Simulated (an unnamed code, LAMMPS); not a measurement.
## Glassy Na2Si4O9 (90 atoms): a reference run and its variants

Density of this cell: 2.38 g/cm³. The cell holds 90 atoms: 12 Na, 54 O and 24 Si. Cell: a = 10.817 Å, b = 10.817 Å, c = 10.817 Å, α = 90.0°, β = 90.0°, γ = 90.0°. 90 atoms (12 Na, 54 O, 24 Si) placed at random at 2.38 g/cm³, melted at 4500 K for 20 ps at fixed volume with the Morse and Coulomb pair potential with partial charges (Pedone, Malavasi, Menziani, Cormack and Segre, J. Phys. Chem. B 110, 11780 (2006)). Quenched from 4500 K to 300 K at 10 K/ps and fixed volume, held 5 ps.

Geometry: as built.

Reference run: Kohn-Sham DFT, PBE, PAW (set soft_2), plane waves (unnamed code), cutoff 420 eV, Γ point, fixed occupations.

| Quantity | Value |
| --- | --- |
| r.m.s. force component | 1.286 eV/Å |
| pressure | 4.903 GPa |
| gap (highest filled to lowest empty level) | 1.75 eV |
| SCF cycles | 9 |
| time | 12 s on 8 threads of Arm Neoverse V1, shared host |

Variants, in no order:
A. functional revPBE
B. k-mesh 2×2×2
C. cutoff 350 eV
D. cutoff 250 eV
E. norm-conserving potentials (1240 eV)

**Question.** Rank the variants by how far their forces lie from the reference's, least first.

B, C, E, A, D.

```
                                variant  Δ force, r.m.s. (meV/Å)  share of r.m.s. force (%)
                        B. k-mesh 2×2×2                     3.78                      0.294
                       C. cutoff 350 eV                     7.23                      0.562
E. norm-conserving potentials (1240 eV)                     15.6                       1.21
                   A. functional revPBE                     44.7                       3.48
                       D. cutoff 250 eV                      129                       10.1
```

[Logs are printed without paths, hosts, clocks, repeated set-up lines and the standing remarks that a program may print on its own settings, such as how far it seeks lower states.]

[Hosts, paths, dates, database ids (printed as entryN), source tags and the programs' standing remarks are cut or masked in the printed files.]
